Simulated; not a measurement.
# Lattice dynamics of Rb (Im-3m, 1 atom in the cell)

Aim: the vibrations of Rb (Im-3m, 1 atom in the cell), their spectra, and whether the structure is stable.

Main program and level: unnamed code; DFT PBEsol, scalar-relativistic, plane waves, PAW; PAW set soft_1.

The database entry behind the starting cell lists a temperature near 78 K, so it need not match the best structure at ambient conditions.

## 1. The structure

It takes space group Im-3m (No. 229, cubic). The conventional cell has a = 5.605 Å, b = 5.605 Å, c = 5.605 Å, α = 90.00°, β = 90.00°, γ = 90.00°. Nearest to Rb lie 8 Rb at 4.85 Å.

## 2. Bringing the structure to rest

The cell and atoms are relaxed, since residual forces and stress would shift the frequencies.

input.yaml

```yaml
crystal:
  lattice:
    - [-2.8025, 2.8025, 2.8025]
    - [2.8025, -2.8025, 2.8025]
    - [2.8025, 2.8025, -2.8025]
  atoms:
    - { symbol: Rb, position: [0.0, 0.0, 0.0] }
kpoints:
  mp_grid: { grid: [10, 10, 10] }
hamiltonian:
  xc: pbesol
  pseudopotentials: { kind: paw, paw: { folder: soft_1 }, xc_functional: pbe }
scf:
  occupations: { method: gaussian, width: 0.1 }
output:
  forces: true
  stress: true
  eigenvalues: true
  write_density: true
  write_potential: true
  elf: true
  volumetric_format: npy
relax:
  adjacent_minimum: "off"
  f_tol: 0.005
  max_steps: 80
  cell: { stress_tol: 0.05 }
```

On the command line:

```bash
$ dft run input.yaml --threads 4 --pin off --max-ram 10240MiB --backend cpu --events-out ev --progress --plain --runs-dir out
```

Numbers of over 12 decimals in the logs are rounded to 6 here.

What it wrote:

```text
Engine: dft, x86_64-unknown-linux-gnu
Pseudopotentials: kind: paw
Pseudopotential: Rb, paw, valence charge 9, recommended cutoff 420 eV (normal), soft_1/Rb.paw
Functional definition: PBEsol
  exchange = pbesol_x
  correlation = pbesol_c
Crystal: 1 atoms, lattice volume = 88.043 Å³
Basis set: ecut = 420 eV, 1721 PW (Γ), exchange–correlation on 72×72×72 points (8 copies of the dense FFT grid, shifted against one another)
Bands: 9, of which v1, the nominal top of the filled ones, is band 5 counted from 1 (4 counted from 0)
Symmetry: 48 space group operations
Space group: Im-3m (ITA 229), of the structure as read, at distance tolerance 4.4e-5 Å
k-points: 47 of 1000
Non-local potential: Rb, projectors of the file, l = 0: 3, l = 1: 2, l = 2: 2
PAW form: soft (Blöchl's): semilocal exchange-correlation on the pseudo side does not see the compensation charge
PAW frozen core: Rb, regenerated for the run's functional, and the local potential with it (the file was generated under x = pbe(κ = 0.804, μ = 0.219515), c = pbe(β = 0.066725))
PAW one-centre angular grid: Rb, 110 points (default); XC on 64 Gauss nodes
Initial density: superposition of atomic densities (chi_scale 0.1, normalization cell)
Initial wavefunctions: pseudopotential atomic-orbital guess
Functional: x = pbesol(κ = 0.804, μ = 0.123457), c = pbesol(β = 0.046)
SCF iter   1: F=—  HF=-3217.012372 eV  |F-HF|=—  |Δ(HF+E_count)|=         —  Δρ=2.64e-3  dr2=1.95e-2  ethr=3.10e-3  ⟨swp⟩=6.2  Hψ=3182  notcnv=0
preconditioner: auto → Kerker (q_TF=auto, 1.866 Å⁻¹)  [metal: Δε(μ)=0.083 eV  Ē_g=3.592 eV  σ=0.100 eV  W_gap=0.39  n_scr=12 (ndim 8)  ℏωp=4.0 eV  f_vac=0.000  D(μ)=1.26/eV (n_scr^D=12)]
SCF iter   2: F=—  HF=-3217.009905 eV  |F-HF|=—  |Δ(HF+E_count)|=   2.47e-3  Δρ=1.72e-3  dr2=9.18e-3  ethr=2.16e-4  ⟨swp⟩=1.3  Hψ=811  notcnv=0
SCF iter   3: F=—  HF=-3217.008005 eV  |F-HF|=—  |Δ(HF+E_count)|=   1.90e-3  Δρ=6.42e-4  dr2=6.73e-4  ethr=1.02e-4  ⟨swp⟩=2.4  Hψ=564  notcnv=0  defer=3
SCF iter   4: F=—  HF=-3217.008129 eV  |F-HF|=—  |Δ(HF+E_count)|=   1.25e-4  Δρ=1.34e-4  dr2=8.53e-6  ethr=7.48e-6  ⟨swp⟩=2.0  Hψ=621  notcnv=0  defer=3
SCF iter   5: F=—  HF=-3217.008135 eV  |F-HF|=—  |Δ(HF+E_count)|=   5.21e-6  Δρ=3.29e-5  dr2=1.48e-6  ethr=9.47e-8  ⟨swp⟩=1.6  Hψ=442  notcnv=0  defer=3
SCF iter   6: F=-3217.008136 eV  HF=-3217.008136 eV  |F-HF|=1.01e-7  |Δ(HF+E_count)|=   1.27e-6  Δρ=7.64e-6  dr2=8.06e-8  ethr=1.11e-9  ⟨swp⟩=9.9  Hψ=3422  notcnv=0
SCF 1 converged in 6 iterations: F = -3217.008136 eV  dr2 = 8.06e-8
  greatest PAW one-centre occupation: 0.975 electrons in one spin orbital (limit 2), on the Rb atom at site 0 (counted from 0), in its partial waves of l = 0
relax step   1: F+E_penalty+E_count = -3217.00813607 eV  Δ(F+E_penalty+E_count) = +0.000e0 eV  max|allowed force component| = 0.000e0 eV/Å  Δτ_max = 0.0000 Å  P = -0.049 GPa  Ω = 88.043 Å³  (6 SCF iters, dr2 threshold 1.00e-7 eV, accepted)
Initial density: handed on by an earlier stage of this run
Initial wavefunctions: pseudopotential atomic-orbital guess (no wavefunctions were taken with the density)
iter 1 solved again at ethr=1.05e-7 eV; its pass at ethr=3.10e-3 eV (dr2=9.47e-6 eV) is discarded
SCF iter   1: F=—  HF=-3217.008138 eV  |F-HF|=—  |Δ(HF+E_count)|=         —  Δρ=7.63e-6  dr2=8.03e-8  ethr=1.05e-7  ⟨swp⟩=4.0  Hψ=4757  notcnv=0
preconditioner: auto → Kerker (q_TF=auto, 1.866 Å⁻¹)  [metal: Δε(μ)=0.083 eV  Ē_g=3.577 eV  σ=0.100 eV  W_gap=0.39  n_scr=12 (ndim 8)  ℏωp=4.0 eV  f_vac=0.000  D(μ)=1.24/eV (n_scr^D=12)]
SCF iter   2: F=—  HF=-3217.008136 eV  |F-HF|=—  |Δ(HF+E_count)|=   2.38e-6  Δρ=5.34e-6  dr2=4.18e-8  ethr=8.92e-10  ⟨swp⟩=1.9  Hψ=535  notcnv=0
SCF iter   3: F=—  HF=-3217.008136 eV  |F-HF|=—  |Δ(HF+E_count)|=   5.88e-8  Δρ=9.21e-7  dr2=1.06e-9  ethr=4.64e-10  ⟨swp⟩=2.5  Hψ=598  notcnv=0
SCF iter   4: F=—  HF=-3217.008136 eV  |F-HF|=—  |Δ(HF+E_count)|=  1.68e-11  Δρ=4.57e-7  dr2=1.36e-10  ethr=1.18e-11  ⟨swp⟩=2.0  Hψ=635  notcnv=0
SCF iter   5: F=—  HF=-3217.008136 eV  |F-HF|=—  |Δ(HF+E_count)|=  1.91e-11  Δρ=1.28e-7  dr2=2.93e-11  ethr=1.51e-12  ⟨swp⟩=2.0  Hψ=611  notcnv=0
SCF iter   6: F=-3217.008136 eV  HF=-3217.008136 eV  |F-HF|=9.09e-13  |Δ(HF+E_count)|=  1.36e-12  Δρ=2.45e-8  dr2=1.32e-12  ethr=1.00e-12  ⟨swp⟩=5.9  Hψ=1837  notcnv=0
SCF 2 converged in 6 iterations: F = -3217.008136 eV  dr2 = 1.32e-12
relax step   2: F+E_penalty+E_count = -3217.00813608 eV  Δ(F+E_penalty+E_count) = -1.149e-8 eV  max|allowed force component| = 0.000e0 eV/Å  Δτ_max = 0.0000 Å  P = -0.049 GPa  Ω = 88.043 Å³  stress off target by 4.93e-2 GPa  SCF on the basis re-selected at this cell (its energy is not comparable with the rows above)  (6 SCF iters)
basis re-selected at this cell: Δ(F+E_penalty+E_count) = -1.149e-8 eV, ΔP = +0.000 GPa vs the last step (what re-selecting the basis moved, of the pressure what is left beyond the Pulay correction that the steps carried, after the strain that the cell walked since its last selection, with what the two solves' SCF thresholds leave and, on support functions, any second-order correction that the steps lacked; it is no measure of the basis error at this ecutwfc). This SCF's stress stands 4.93e-2 GPa from its target on what of the cell is left free (relax.cell.stress_tol is 5.00e-2 GPa) and its largest allowed force component is 0.00e0 eV/Å (relax.f_tol is 5.00e-3 eV/Å): [rest of the remark cut]
SCF converged after 6 iterations
Free energy (F): -3217.008136 eV
Harris-Foulkes:  -3217.008136 eV  (|F-HF|=9.09e-13)
Internal energy: -3217.001915 eV  (E = F + TS)
E sigma→0 (E₀):  -3217.005026 eV
Entropy (-TS):   -0.006221 eV (-6.221 meV/atom)
Fermi energy:    2.030686 eV
--- Per-component energies (eV) ---
  E_band       = -117.687686
  E_kinetic    = 179.112991
  E_local      = -706.251524  (includes V_loc(G=0)·N_el)
  E_nonlocal   = 189.573266
  E_hartree    = 193.939696
  E_xc         = -121.286321
  E_vxc        = -126.614896  (∫ρ·V_xc dr)
  E_paw        = -2573.560921  (= ΣΔE_a)
  E_vpaw       = -41.386920  (= ΣTr[D̂ρ^β])
  E_aug_tail   = -0.000019  (compensation charges beyond the density's cutoff)
  E_ewald      = -378.652756
  E_core_change = 0.123671  (= ΣΔE_core)
  E_smearing   = -0.006221  (= −TS)
  E_closure    = -0.000000  (closes the sum)
  Σ components = -3217.008136   (vs F -3217.008136, Δ=0.00e0)
--- Forces (eV/Å), atoms counted from 1 ---
  atom   1  Rb     0.00000000    -0.00000000     0.00000000
  max |Σ_I F_I| component: 2.63e-31 eV/Å
--- Stress (GPa, compression-positive) ---
       -0.049325       0.000000       0.000000
        0.000000      -0.049325       0.000000
        0.000000      -0.000000      -0.049325
  P = ⅓ Tr σ = -0.0493 GPa (-0.493 kbar)
--- Band table (eV; the first three rows and the last of 47) ---
  k-point 0: bands = ["-26.8084", "-10.8489", "-10.8489", "-10.8489", "0.0091", "5.7405", "5.7405", "5.7405", "6.7098"]
  k-point 1: bands = ["-26.8079", "-10.8596", "-10.8524", "-10.8489", "0.1308", "5.5456", "5.5739", "5.8534", "6.4838"]
  k-point 2: bands = ["-26.8066", "-10.8871", "-10.8614", "-10.8490", "0.4842", "4.8957", "5.2309", "6.1867", "6.4647"]
  k-point 46: bands = ["-26.7995", "-10.9263", "-10.9263", "-10.9263", "3.2722", "3.2722", "5.3521", "5.3521", "5.3521"]
--- Relaxed structure (1 steps of the walk, 1 accepted, 1 SCFs on fresh bases) ---
  F+E_penalty+E_count = -3217.00813608 eV   max|allowed force component| = 0.000e0 eV/Å   (the final SCF, on the basis selected at the relaxed cell)
  cell:  # Å, volume = 88.0434 Å³
    - [-2.8025, 2.8025, 2.8025]
    - [2.8025, -2.8025, 2.8025]
    - [2.8025, 2.8025, -2.8025]
  atoms:
    - { symbol: Rb, position: [0.0, 0.0, 0.0] }
```

Run time: 1.5 s. Hardware: 4 threads of Intel Xeon Platinum 8488C (Sapphire Rapids), shared host; peak memory 0.4 GiB.

Little changed from the start: no atom moved by 0.005 Å and no cell edge by 0.1 %.

Numbers from this step:

```yaml
pressure: -0.04932 GPa
volume_per_atom: 88.04 Å³
gap_on_the_k_mesh: 0 eV
```

Valence density in the ac plane of the conventional cell at fractional y = 0.000, with atoms of Rb within 0.2 Å of it. It is the smooth field of the valence electrons, not physical close to the nuclei.

Values in e/Å³, 16 rows by 16 columns, each cell a mean:
```
1.7 1.9 1.1 0.3 0.1 0.0 0.0 0.0 0.0 0.0 0.0 0.0 0.2 0.7 1.7 1.9
1.8 1.4 0.6 0.2 0.0 0.0 0.0 0.0 0.0 0.0 0.0 0.0 0.1 0.4 1.0 1.7
0.7 0.5 0.2 0.1 0.0 0.0 0.0 0.0 0.0 0.0 0.0 0.0 0.0 0.1 0.4 0.7
0.2 0.1 0.1 0.0 0.0 0.0 0.0 0.0 0.0 0.0 0.0 0.0 0.0 0.0 0.1 0.2
0.0 0.0 0.0 0.0 0.0 0.0 0.0 0.0 0.0 0.0 0.0 0.0 0.0 0.0 0.0 0.0
0.0 0.0 0.0 0.0 0.0 0.0 0.0 0.0 0.0 0.0 0.0 0.0 0.0 0.0 0.0 0.0
0.0 0.0 0.0 0.0 0.0 0.0 0.0 0.0 0.0 0.0 0.0 0.0 0.0 0.0 0.0 0.0
0.0 0.0 0.0 0.0 0.0 0.0 0.0 0.0 0.0 0.0 0.0 0.0 0.0 0.0 0.0 0.0
0.0 0.0 0.0 0.0 0.0 0.0 0.0 0.0 0.0 0.0 0.0 0.0 0.0 0.0 0.0 0.0
0.0 0.0 0.0 0.0 0.0 0.0 0.0 0.0 0.0 0.0 0.0 0.0 0.0 0.0 0.0 0.0
0.0 0.0 0.0 0.0 0.0 0.0 0.0 0.0 0.0 0.0 0.0 0.0 0.0 0.0 0.0 0.0
0.1 0.1 0.0 0.0 0.0 0.0 0.0 0.0 0.0 0.0 0.0 0.0 0.0 0.0 0.0 0.1
0.4 0.2 0.1 0.0 0.0 0.0 0.0 0.0 0.0 0.0 0.0 0.0 0.0 0.1 0.2 0.3
1.2 0.9 0.4 0.1 0.0 0.0 0.0 0.0 0.0 0.0 0.0 0.0 0.1 0.2 0.6 1.1
2.0 1.7 0.9 0.2 0.1 0.0 0.0 0.0 0.0 0.0 0.0 0.0 0.1 0.5 1.4 1.9
1.4 2.0 1.2 0.4 0.1 0.0 0.0 0.0 0.0 0.0 0.0 0.0 0.2 0.7 1.8 1.7
```
Columns run along a (5.6 Å), rows up along c (5.6 Å), edges of the conventional cell, whose origin can differ from the input's. Atoms in or near the plane, at fractional coordinates: Rb at (0.00, 0.00).

ELF in the ac plane of the conventional cell at fractional y = 0.000, with atoms of Rb within 0.2 Å of it. It is the smooth field of the valence electrons, not physical close to the nuclei.

Ten even steps from '_' (0.05) to '@' (0.85), each cell a mean:
```
--##@@##..____--==..____==@@@@++
@@@@@@++____..--==::____::##@@@@
@@%%**::____::====--..____==##@@
++--..____..--==++==::______::==
________..::==++++==--..________
______..::============--::..____
..::::--==================--::..
--====++++============++++======
----====++============++====----
__....::--==============--::..__
________::--==========::..______
::..______::--++++==::..______..
##**--______::==++--..____::++##
@@@@%%--____..====::____..**@@@@
##@@@@**..__..--==::____--%%@@##
..##@@##::____----..____++@@@@--
```
Columns run along a (5.6 Å), rows up along c (5.6 Å), edges of the conventional cell, whose origin can differ from the input's. Atoms in or near the plane, at fractional coordinates: Rb at (0.00, 0.00).

Electrostatic potential energy in the ac plane of the conventional cell at fractional y = 0.000, with atoms of Rb within 0.2 Å of it. With pseudopotentials it is smooth inside the atoms' cores, unlike the true potential.

Ten even steps from '_' (-93 eV) to '@' (4 eV), each cell a mean:
```
__..##@@@@@@@@@@@@@@@@@@@@%%--__
::++%%@@@@@@@@@@@@@@@@@@@@%%##--
%%%%@@@@@@@@@@@@@@@@@@@@@@@@%%%%
@@@@@@@@@@@@@@@@@@@@@@@@@@@@@@@@
@@@@@@@@@@@@@@@@@@@@@@@@@@@@@@@@
@@@@@@@@@@@@@@@@@@@@@@@@@@@@@@@@
@@@@@@@@@@@@@@@@@@@@@@@@@@@@@@@@
@@@@@@@@@@@@@@@@@@@@@@@@@@@@@@@@
@@@@@@@@@@@@@@@@@@@@@@@@@@@@@@@@
@@@@@@@@@@@@@@@@@@@@@@@@@@@@@@@@
@@@@@@@@@@@@@@@@@@@@@@@@@@@@@@@@
@@@@@@@@@@@@@@@@@@@@@@@@@@@@@@@@
%%@@@@@@@@@@@@@@@@@@@@@@@@@@@@@@
**##%%@@@@@@@@@@@@@@@@@@@@@@%%##
__--##@@@@@@@@@@@@@@@@@@@@%%++..
____**%%@@@@@@@@@@@@@@@@@@%%::__
```
Columns run along a (5.6 Å; values clipped at the 3rd and 97th percentile), rows up along c (5.6 Å), edges of the conventional cell, whose origin can differ from the input's. Atoms in or near the plane, at fractional coordinates: Rb at (0.00, 0.00).

In this step the volume went from 88.04 to 88.04 Å³/atom.

## 3. Relaxing to small forces for the phonons

Phonons need a cell at rest on their own settings, so the relaxation is repeated with tight tolerances on forces and stress, using the mesh and the filling of the phonon run that follows.

input.yaml, the sections that differ from step 2:

```yaml
kpoints:
  mp_grid: { grid: [12, 12, 12] }
scf:
  occupations: { method: methfessel_paxton, width: 0.2 }
output:
  forces: true
  stress: true
  eigenvalues: true
relax:
  adjacent_minimum: "off"
  f_tol: 0.001
  max_steps: 60
  cell: { stress_tol: 0.01 }
# crystal, hamiltonian: as in step 2
```

What it wrote:

```text
[...]
Crystal: 1 atoms, lattice volume = 88.043 Å³
Basis set: ecut = 420 eV, 1721 PW (Γ), exchange–correlation on 72×72×72 points (8 copies of the dense FFT grid, shifted against one another)
Bands: 9, of which v1, the nominal top of the filled ones, is band 5 counted from 1 (4 counted from 0)
Symmetry: 48 space group operations
[...]
k-points: 72 of 1728
[...]
0.000000      -0.000000       0.001337
  P = ⅓ Tr σ = 0.0013 GPa (0.013 kbar)
--- Band table (eV; the first three rows and the last of 72) ---
[...]
--- Relaxed structure (3 steps of the walk, 3 accepted, 1 SCFs on fresh bases) ---
[...]
cell:  # Å, volume = 86.3466 Å³
    - [-2.784380, 2.784380, 2.784380]
    - [2.784380, -2.784380, 2.784380]
    - [2.784380, 2.784380, -2.784380]
  atoms:
    - { symbol: Rb, position: [0.0, 0.0, 0.0] }
[key lines of the parts left out:]
SCF converged after 6 iterations
Free energy (F): -3217.008062 eV
Fermi energy:    2.106837 eV
```

Run time: 3.1 s. Hardware: 4 threads; peak memory 0.44 GiB.

The steps of the relaxation:

```tsv
step	energy less that of the first step (eV)	largest force component (eV/Å)	pressure (GPa)	volume (Å³)
1	0.0000	0.0000	-0.05	88.04
2	-0.0001	0.0000	-0.05	87.89
3	-0.0003	0.0000	0.00	86.35
4*	-0.0003	0.0000	0.00	86.35
```

Relaxation steps marked * repeat the geometry before them on a plane-wave basis chosen anew for their cell, so energy and pressure can jump there.

```tsv
conventional cell, symmetrised	before	after	change
a (Å)	5.605	5.569	-0.6 %
b (Å)	5.605	5.569	-0.6 %
c (Å)	5.605	5.569	-0.6 %
volume (Å³/atom)	88.04	86.35	-1.9 %
```

Final coordinates:

```cif
data_structure
_symmetry_space_group_name_H-M 'P 1'
_symmetry_Int_Tables_number 1
_cell_length_a 4.8227
_cell_length_b 4.8227
_cell_length_c 4.8227
_cell_angle_alpha 109.471
_cell_angle_beta 109.471
_cell_angle_gamma 109.471
_cell_volume 86.35
loop_
_atom_site_label
_atom_site_type_symbol
_atom_site_fract_x
_atom_site_fract_y
_atom_site_fract_z
_atom_site_occupancy
Rb1 Rb 0.00000 0.00000 0.00000 1
```

This step gave:

* pressure: 0.001337 GPa
* volume per atom: 86.35 Å³

The forces vanish by symmetry and the pressure is 0.001 GPa, within the tolerances set. The cell now holds 86.35 Å³/atom.

(Part 1 of 2 ends here.)

[Logs are printed without paths, hosts, clocks, repeated set-up lines and the standing remarks that a program may print on its own settings, such as how far it seeks lower states.]

[Hosts, paths, dates, database ids (printed as entryN), source tags and the programs' standing remarks are cut or masked in the printed files.]
